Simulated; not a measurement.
# V_Li-H in LiF (Fm-3m), charge 0

One charge state (0) of a complex in LiF (Fm-3m), run in a cell of 54 host atoms with 1 Li taken out and 1 H put in.

Main program and level: unnamed code; plane-wave PAW DFT, PBEsol; relaxation and single points of a defect supercell.

## (1) Starting point

The cell holds 54 atoms: 26 Li, 27 F and 1 H. Its edges and angles: a = 8.499 Å, b = 8.499 Å, c = 8.499 Å, α = 60.0°, β = 60.0°, γ = 60.0°. It derives from LiF (space group Fm-3m). Nearest the centre at fractional (0.667, 0.667, 0.333): H54 at 1.02 Å, F28 at 2.00 Å, F34 at 2.00 Å, F32 at 2.00 Å, F44 at 2.00 Å, F46 at 2.00 Å, F50 at 2.00 Å, Li13 at 2.83 Å.

The host's dielectric constants go in as inputs: 2.09 for the electrons alone, 9.46 with the ions, from a response run on this crystal (DFPT, PBEsol) at that run's own cell.

The cell's shortest repeat is 8.5 Å.

## (2) Relaxing the atoms, PBEsol

Random displacements of about 0.05 Å break the site symmetry at the start, so that the relaxation can reach a distorted minimum if there is one. Forces are taken at one point at (¼, ¼, ¼).

Contents of q0.relax/input.yaml:

```yaml
crystal:
  lattice:
    - [0.0, 6.00988155, 6.00988155]
    - [6.00988155, 0.0, 6.00988155]
    - [6.00988155, 6.00988155, 0.0]
  atoms:
    - { symbol: Li, position: [0.0, 0.0, 0.0] }
    - { symbol: F, position: [0.16666667, 0.16666667, 0.16666667] }
    - { symbol: Li, position: [0.0, 0.0, 0.33333333] }
    - { symbol: F, position: [0.16666667, 0.16666667, 0.5] }
    - { symbol: Li, position: [0.0, 0.0, 0.66666667] }
    - { symbol: F, position: [0.16666667, 0.16666667, 0.83333333] }
    - { symbol: Li, position: [0.0, 0.33333333, 0.0] }
    - { symbol: F, position: [0.16666667, 0.5, 0.16666667] }
    - { symbol: Li, position: [0.0, 0.33333333, 0.33333333] }
    - { symbol: F, position: [0.16666667, 0.5, 0.5] }
    - { symbol: Li, position: [0.0, 0.33333333, 0.66666667] }
    - { symbol: F, position: [0.16666667, 0.5, 0.83333333] }
    - { symbol: Li, position: [0.0, 0.66666667, 0.0] }
    - { symbol: F, position: [0.16666667, 0.83333333, 0.16666667] }
    - { symbol: Li, position: [0.0, 0.66666667, 0.33333333] }
    - { symbol: F, position: [0.16666667, 0.83333333, 0.5] }
    - { symbol: Li, position: [0.0, 0.66666667, 0.66666667] }
    - { symbol: F, position: [0.16666667, 0.83333333, 0.83333333] }
    - { symbol: Li, position: [0.33333333, 0.0, 0.0] }
    - { symbol: F, position: [0.5, 0.16666667, 0.16666667] }
    - { symbol: Li, position: [0.33333333, 0.0, 0.33333333] }
    - { symbol: F, position: [0.5, 0.16666667, 0.5] }
    - { symbol: Li, position: [0.33333333, 0.0, 0.66666667] }
    - { symbol: F, position: [0.5, 0.16666667, 0.83333333] }
    - { symbol: Li, position: [0.33333333, 0.33333333, 0.0] }
    - { symbol: F, position: [0.5, 0.5, 0.16666667] }
    - { symbol: Li, position: [0.33333333, 0.33333333, 0.33333333] }
    - { symbol: F, position: [0.5, 0.5, 0.5] }
    - { symbol: Li, position: [0.33333333, 0.33333333, 0.66666667] }
    - { symbol: F, position: [0.5, 0.5, 0.83333333] }
    - { symbol: Li, position: [0.33333333, 0.66666667, 0.0] }
    - { symbol: F, position: [0.5, 0.83333333, 0.16666667] }
    - { symbol: Li, position: [0.33333333, 0.66666667, 0.33333333] }
    - { symbol: F, position: [0.5, 0.83333333, 0.5] }
    - { symbol: Li, position: [0.33333333, 0.66666667, 0.66666667] }
    - { symbol: F, position: [0.5, 0.83333333, 0.83333333] }
    - { symbol: Li, position: [0.66666667, 0.0, 0.0] }
    - { symbol: F, position: [0.83333333, 0.16666667, 0.16666667] }
    - { symbol: Li, position: [0.66666667, 0.0, 0.33333333] }
    - { symbol: F, position: [0.83333333, 0.16666667, 0.5] }
    - { symbol: Li, position: [0.66666667, 0.0, 0.66666667] }
    - { symbol: F, position: [0.83333333, 0.16666667, 0.83333333] }
    - { symbol: Li, position: [0.66666667, 0.33333333, 0.0] }
    - { symbol: F, position: [0.83333333, 0.5, 0.16666667] }
    - { symbol: Li, position: [0.66666667, 0.33333333, 0.33333333] }
    - { symbol: F, position: [0.83333333, 0.5, 0.5] }
    - { symbol: Li, position: [0.66666667, 0.33333333, 0.66666667] }
    - { symbol: F, position: [0.83333333, 0.5, 0.83333333] }
    - { symbol: Li, position: [0.66666667, 0.66666667, 0.0] }
    - { symbol: F, position: [0.83333333, 0.83333333, 0.16666667] }
    - { symbol: F, position: [0.83333333, 0.83333333, 0.5] }
    - { symbol: Li, position: [0.66666667, 0.66666667, 0.66666667] }
    - { symbol: F, position: [0.83333333, 0.83333333, 0.83333333] }
    - { symbol: H, position: [0.581631, 0.581631, 0.418369] }
  host:
    repeats: [3, 3, 3]
    atoms:
      - { symbol: Li, position: [0.0, 0.0, 0.0] }
      - { symbol: F, position: [0.5, 0.5, 0.5] }
basis:
  ecutwfc: 420
  xc_grid: 2
hamiltonian:
  xc: pbesol
  pseudopotentials: { kind: paw, paw: { folder: soft_1 }, xc_functional: pbe }
kpoints:
  mp_grid: { grid: [1, 1, 1], shift: [0.25, 0.25, 0.25] }
scf:
  occupations: { method: fixed }
  max_iter: 100
output:
  forces: true
  charged_corrections:
    epsilon: 2.09
    static_epsilon: 9.46
    defect_position: [0.666667, 0.666667, 0.333333]
relax:
  f_tol: 0.02
  max_steps: 80
  random_displacement: { amplitude: 0.05, seed: 5094 }
checkpoint:
  write: "../q0.relax.run"
  compress: false
  write_wavefunctions: true
  write_every: 100000
```

Started as:

```sh
dft run input.yaml --threads 4 --pin off --max-ram 7536MiB --backend cpu --events-out ev --progress --plain --runs-dir out
```

Numbers of over 12 decimals in the logs are rounded to 6 here.

The program printed:

```text
[... repeated set-up lines and file paths are left out, and long positions are rounded to six places ...]
Engine: dft, aarch64-unknown-linux-gnu
Pseudopotentials: kind: paw
Pseudopotential: Li, paw, valence charge 3, recommended cutoff 420 eV (normal), soft_1/Li.paw
Pseudopotential: F, paw, valence charge 7, recommended cutoff 420 eV (normal), soft_1/F.paw
Pseudopotential: H, paw, valence charge 1, recommended cutoff 420 eV (normal), soft_1/H.paw
Functional definition: PBEsol
  exchange = pbesol_x
  correlation = pbesol_c
Crystal: 54 atoms, lattice volume = 434.138 Å³
Basis set: ecut = 420 eV, 8441 PW (Γ), exchange–correlation on 120×120×120 points (8 copies of the dense FFT grid, shifted against one another)
Bands: 188, of which v1, the nominal top of the filled ones, is band 134 counted from 1 (133 counted from 0)
Symmetry: 1 space group operations
k-points: 1
Non-local potential: Li, projectors of the file, l = 0: 3, l = 1: 2, l = 2: 1
Non-local potential: F, projectors of the file, l = 0: 2, l = 1: 2, l = 2: 1
Non-local potential: H, projectors of the file, l = 0: 2, l = 1: 1
PAW form: soft (Blöchl's): semilocal exchange-correlation on the pseudo side does not see the compensation charge
PAW frozen core: F, regenerated for the run's functional, and the local potential with it (the file was generated under x = pbe(κ = 0.804, μ = 0.219515), c = pbe(β = 0.066725))
PAW one-centre angular grid: Li, 110 points (default); XC on 64 Gauss nodes
PAW one-centre angular grid: F, 110 points (default); XC on 64 Gauss nodes
PAW one-centre angular grid: H, 110 points (default); XC on 64 Gauss nodes
Initial density: superposition of atomic densities (chi_scale 0.1, normalization cell, long waves kept (reshape's long-wave potential 0.20 eV rms))
Initial wavefunctions: pseudopotential atomic-orbital guess
Functional: x = pbesol(κ = 0.804, μ = 0.123457), c = pbesol(β = 0.046)
SCF iter   1: F=—  HF=-26984.237767 eV  |F-HF|=—  |Δ(HF+E_count)|=         —  Δρ=6.29e-2  dr2=1.26e1  ethr=3.10e-3  ⟨swp⟩=5.0  Hψ=624  notcnv=0  defer=45
preconditioner: auto → Resta (q_TF=auto, 2.518 Å⁻¹)  ε∞=2.8  [insulator: Δε(μ)=7.207 eV  Ē_g=19.681 eV  n_scr=112 (ndim 8)  ℏωp=26.2 eV  f_vac=0.000  ε∞_Penn≈2.8]
SCF iter   2: F=—  HF=-26984.516211 eV  |F-HF|=—  |Δ(HF+E_count)|=   2.78e-1  Δρ=3.43e-2  dr2=3.81e0  ethr=3.10e-3  ⟨swp⟩=3.0  Hψ=312  notcnv=0  defer=47
SCF iter   3: F=—  HF=-26984.867265 eV  |F-HF|=—  |Δ(HF+E_count)|=   3.51e-1  Δρ=1.69e-2  dr2=7.57e-1  ethr=1.42e-3  ⟨swp⟩=3.0  Hψ=308  notcnv=0  defer=52
SCF iter   4: F=—  HF=-26984.694576 eV  |F-HF|=—  |Δ(HF+E_count)|=   1.73e-1  Δρ=2.50e-3  dr2=1.77e-2  ethr=2.82e-4  ⟨swp⟩=3.0  Hψ=308  notcnv=0  defer=52
SCF iter   5: F=—  HF=-26984.707066 eV  |F-HF|=—  |Δ(HF+E_count)|=   1.25e-2  Δρ=1.17e-3  dr2=3.29e-3  ethr=6.60e-6  ⟨swp⟩=3.0  Hψ=308  notcnv=0  defer=52
SCF iter   6: F=—  HF=-26984.706861 eV  |F-HF|=—  |Δ(HF+E_count)|=   2.04e-4  Δρ=3.03e-4  dr2=2.52e-4  ethr=1.23e-6  ⟨swp⟩=2.0  Hψ=253  notcnv=0  defer=52
SCF iter   7: F=—  HF=-26984.706898 eV  |F-HF|=—  |Δ(HF+E_count)|=   3.68e-5  Δρ=6.36e-5  dr2=1.40e-5  ethr=9.41e-8  ⟨swp⟩=2.0  Hψ=230  notcnv=0  defer=52
SCF iter   8: F=-26984.706901 eV  HF=-26984.706906 eV  |F-HF|=5.29e-6  |Δ(HF+E_count)|=   8.16e-6  Δρ=5.54e-5  dr2=7.49e-6  ethr=3.73e-9  ⟨swp⟩=4.0  Hψ=541  notcnv=0
SCF 1 converged in 8 iterations: F = -26984.706901 eV  dr2 = 7.49e-6
  greatest PAW one-centre occupation: 1.000 electrons in one spin orbital (limit 2), on the Li atom at site 51 (counted from 0), in its partial waves of l = 0
relax step   1: F+E_penalty+E_count = -26984.70690113 eV  Δ(F+E_penalty+E_count) = +0.000e0 eV  max|allowed force component| = 1.787e0 eV/Å  Δτ_max = 0.0000 Å  (8 SCF iters, dr2 threshold 1.00e-5 eV, accepted)
[... the SCF cycles and remarks between the steps are left out from here to the last step ...]
relax step   2: F+E_penalty+E_count = -26985.45424705 eV  Δ(F+E_penalty+E_count) = -7.473e-1 eV  max|allowed force component| = 1.492e0 eV/Å  Δτ_max = 0.1333 Å  (5 SCF iters, dr2 threshold 1.00e-4 eV, accepted)
relax step   3: F+E_penalty+E_count = -26985.64219039 eV  Δ(F+E_penalty+E_count) = -1.879e-1 eV  max|allowed force component| = 6.282e0 eV/Å  Δτ_max = 0.1714 Å  (6 SCF iters, dr2 threshold 1.00e-4 eV, accepted)
relax step   4: F+E_penalty+E_count = -26985.94743987 eV  Δ(F+E_penalty+E_count) = -3.052e-1 eV  max|allowed force component| = 2.379e-1 eV/Å  Δτ_max = 0.1173 Å  (5 SCF iters, dr2 threshold 1.00e-4 eV, accepted)
relax step   5: F+E_penalty+E_count = -26985.93276846 eV  Δ(F+E_penalty+E_count) = +1.467e-2 eV  max|allowed force component| = 2.602e-1 eV/Å  Δτ_max = 0.1483 Å  (7 SCF iters, dr2 threshold 3.54e-6 eV, rejected (line search))
relax step   6: F+E_penalty+E_count = -26985.97207310 eV  Δ(F+E_penalty+E_count) = -2.463e-2 eV  max|allowed force component| = 5.410e-2 eV/Å  Δτ_max = 0.0724 Å  (8 SCF iters, accepted)
relax step   7: F+E_penalty+E_count = -26985.98193872 eV  Δ(F+E_penalty+E_count) = -9.866e-3 eV  max|allowed force component| = 8.026e-2 eV/Å  Δτ_max = 0.1000 Å  (7 SCF iters, accepted)
relax step   8: F+E_penalty+E_count = -26986.01007443 eV  Δ(F+E_penalty+E_count) = -2.814e-2 eV  max|allowed force component| = 1.671e-1 eV/Å  Δτ_max = 0.1500 Å  (7 SCF iters, dr2 threshold 4.03e-7 eV, accepted)
relax step   9: F+E_penalty+E_count = -26986.07866021 eV  Δ(F+E_penalty+E_count) = -6.859e-2 eV  max|allowed force component| = 2.380e-1 eV/Å  Δτ_max = 0.1951 Å  (6 SCF iters, dr2 threshold 2.79e-5 eV, accepted)
relax step  10: F+E_penalty+E_count = -26986.09582760 eV  Δ(F+E_penalty+E_count) = -1.717e-2 eV  max|allowed force component| = 2.825e-1 eV/Å  Δτ_max = 0.0383 Å  (5 SCF iters, dr2 threshold 5.67e-5 eV, accepted)
relax step  11: F+E_penalty+E_count = -26986.14288211 eV  Δ(F+E_penalty+E_count) = -4.705e-2 eV  max|allowed force component| = 1.196e-1 eV/Å  Δτ_max = 0.1629 Å  (6 SCF iters, dr2 threshold 7.98e-5 eV, accepted)
relax step  12: F+E_penalty+E_count = -26986.14726629 eV  Δ(F+E_penalty+E_count) = -4.384e-3 eV  max|allowed force component| = 5.880e-2 eV/Å  Δτ_max = 0.0328 Å  (5 SCF iters, dr2 threshold 2.57e-6 eV, accepted)
relax step  13: F+E_penalty+E_count = -26986.14857917 eV  Δ(F+E_penalty+E_count) = -1.313e-3 eV  max|allowed force component| = 2.851e-3 eV/Å  Δτ_max = 0.0147 Å  (6 SCF iters, dr2 threshold 6.20e-7 eV, accepted)
iter 1 solved again at ethr=3.19e-11 eV; its pass at ethr=3.10e-3 eV (dr2=8.56e-8 eV) is discarded
SCF iter   1: F=—  HF=-26986.148742 eV  |F-HF|=—  |Δ(HF+E_count)|=         —  Δρ=6.34e-6  dr2=8.59e-8  ethr=3.19e-11  ⟨swp⟩=1.0  Hψ=438  notcnv=0  defer=45
SCF iter   2: F=—  HF=-26986.148579 eV  |F-HF|=—  |Δ(HF+E_count)|=   1.63e-4  Δρ=2.47e-6  dr2=1.40e-8  ethr=3.19e-11  ⟨swp⟩=4.0  Hψ=538  notcnv=0
SCF iter   3: F=-26986.148579 eV  HF=-26986.148579 eV  |F-HF|=1.56e-9  |Δ(HF+E_count)|=   1.72e-9  Δρ=1.17e-6  dr2=4.35e-9  ethr=5.23e-12  ⟨swp⟩=2.0  Hψ=457  notcnv=0
SCF 14 converged in 3 iterations: F = -26986.148579 eV  dr2 = 4.35e-9
relax step  14: F+E_penalty+E_count = -26986.14857921 eV  Δ(F+E_penalty+E_count) = -4.121e-8 eV  max|allowed force component| = 2.785e-3 eV/Å  Δτ_max = 0.0000 Å  (3 SCF iters, accepted)
NSCF: frozen V_eff on 1 k-points
the band table was solved once a step of the walk had ended and its energy, with any forces and stress, was formed, with the checks that follow a solve (898 applications of the Hamiltonian). They found nothing against the state; [...]
SCF converged after 3 iterations
Free energy (F): -26986.148579 eV
Harris-Foulkes:  -26986.148579 eV  (|F-HF|=1.56e-9)
Internal energy: -26986.148579 eV  (E = F + TS)
E sigma→0 (E₀):  -26986.148579 eV
Fermi energy:    1.020534 eV
--- Per-component energies (eV) ---
  E_band       = -3103.225968
  E_kinetic    = 5819.502183
  E_local      = -17593.131655  (includes V_loc(G=0)·N_el)
  E_nonlocal   = 1861.257969
  E_hartree    = 6099.779983
  E_xc         = -2316.321482
  E_vxc        = -2992.331494  (∫ρ·V_xc dr)
  E_paw        = -5943.025069  (= ΣΔE_a)
  E_vpaw       = -2398.108066  (= ΣTr[D̂ρ^β])
  E_aug_tail   = 0.025281  (compensation charges beyond the density's cutoff)
  E_ewald      = -14915.381740
  E_core_change = 1.145952  (= ΣΔE_core)
  E_smearing   = -0.000000  (= −TS)
  E_closure    = -0.000000  (closes the sum)
  Σ components = -26986.148579   (vs F -26986.148579, Δ=0.00e0)
--- Forces (eV/Å), atoms counted from 1 ---
  atom   1  Li    -0.00000556    -0.00073946    -0.00022820
  atom   2  F     -0.00044320    -0.00028504     0.00028921
  [... 25 atoms left out ...]
  atom  28  F      0.00032202    -0.00140848    -0.00278405
  [... 3 atoms left out ...]
  atom  32  F      0.00002038     0.00029655     0.00187202
  [... 1 atom left out ...]
  atom  34  F      0.00030822     0.00000110     0.00027290
  atom  35  Li    -0.00134448    -0.00020133    -0.00008231
  [... 8 atoms left out ...]
  atom  44  F     -0.00023129     0.00011415     0.00007109
  [... 1 atom left out ...]
  atom  46  F      0.00023687     0.00087530     0.00015293
  atom  47  Li    -0.00029616     0.00033765    -0.00100967
  [... 2 atoms left out ...]
  atom  50  F      0.00018841    -0.00267109    -0.00055595
  [... 1 atom left out ...]
  atom  52  Li    -0.00180117     0.00005633     0.00035343
  [... 1 atom left out ...]
  atom  54  H     -0.00020694    -0.00037917     0.00060907
  max |Σ_I F_I| component: 4.65e-5 eV/Å
--- Band table (eV) ---
  k-point 0: bands = ["-39.5206", "-39.4557", "-39.4399", "-39.3399", [... 180 left out ...] "18.2203", "18.3451", "18.4054", "18.4211"]
--- Relaxed structure (14 steps of the walk, 13 accepted, 0 SCFs on fresh bases) ---
  F+E_penalty+E_count = -26986.14857921 eV   max|allowed force component| = 2.785e-3 eV/Å
  atoms:
    - { symbol: Li, position: [-0.002429, -0.000258, 0.000678] }
    - { symbol: F, position: [0.165744, 0.166160, 0.165960] }
    [... 25 atoms left out ...]
    - { symbol: F, position: [0.530168, 0.512874, 0.488056] }
    [... 3 atoms left out ...]
    - { symbol: F, position: [0.489756, 0.842329, 0.158180] }
    [... 1 atom left out ...]
    - { symbol: F, position: [0.486313, 0.846621, 0.511519] }
    - { symbol: Li, position: [0.328913, 0.676890, 0.669635] }
    [... 8 atoms left out ...]
    - { symbol: F, position: [0.843569, 0.488949, 0.153838] }
    [... 1 atom left out ...]
    - { symbol: F, position: [0.800108, 0.512273, 0.487706] }
    - { symbol: Li, position: [0.664945, 0.305142, 0.695343] }
    [... 2 atoms left out ...]
    - { symbol: F, position: [0.840072, 0.842248, 0.158168] }
    [... 1 atom left out ...]
    - { symbol: Li, position: [0.654996, 0.676983, 0.669763] }
    [... 1 atom left out ...]
    - { symbol: H, position: [0.664986, 0.538168, 0.462293] }
```

Run time: 46 s. Hardware: 4 threads of Arm Neoverse V1, shared host; peak memory 0.79 GiB.

The steps of the relaxation:

```csv
step,energy less that of the first step (eV),largest force component (eV/Å)
1,0.0000,1.7874
2,-0.7473,1.4915
3,-0.9353,6.2824
4,-1.2405,0.2379
5,-1.2259,0.2602
6,-1.2652,0.0541
7,-1.2750,0.0803
8,-1.3032,0.1671
9,-1.3718,0.2380
10,-1.3889,0.2825
11,-1.4360,0.1196
12,-1.4404,0.0588
13,-1.4417,0.0029
14,-1.4417,0.0028
```

Relaxation step 5 was tried and not accepted.

The atoms that moved most (Å, from the sites as typed, ahead of the random displacement, the mean shift of all atoms taken out):

| atom | dx | dy | dz | length |
| --- | --- | --- | --- | --- |
| H54 | 0.000 | 0.762 | 0.242 | 0.799 |
| F46 | -0.003 | -0.277 | -0.123 | 0.303 |
| F28 | 0.003 | 0.106 | 0.261 | 0.282 |
| Li47 | 0.000 | 0.159 | -0.177 | 0.238 |
| F44 | -0.146 | -0.019 | -0.002 | 0.148 |
| F34 | 0.146 | -0.016 | 0.000 | 0.147 |
| Li37 | 0.000 | 0.089 | -0.108 | 0.140 |
| F32 | 0.000 | -0.116 | -0.005 | 0.116 |

The largest force component ends at 0.0028 eV/Å, within the tolerance of 0.02 eV/Å. The energy fell by 1.44 eV, counted from the randomly displaced start.

Neighbours of the ideal centre at the end:

```csv
atom,distance (Å)
H54,1.094
F46,1.734
F28,1.748
F50,2.097
F32,2.116
F44,2.147
F34,2.152
Li37,2.690
Li13,2.745
Li39,2.746
```

Neighbours of the added atoms: H54: F28 1.16, F46 1.17, Li47 1.98 Å.

Among the atoms that came to bonding distance: F46–H54 1.17 Å (from 2.25).

[end of part 1 of 2]

[Logs are printed without paths, hosts, clocks, repeated set-up lines and the standing remarks that a program may print on its own settings, such as how far it seeks lower states.]

[Hosts, paths, dates, database ids (printed as entryN), source tags and the programs' standing remarks are cut or masked in the printed files.]

[A defect's name tells the site on which it was built; relaxed atoms can leave that site.]

[For some hosts the program warned that the k-mesh of the response run may be too coarse for force constants and the static dielectric constant; such warnings are not shown here.]
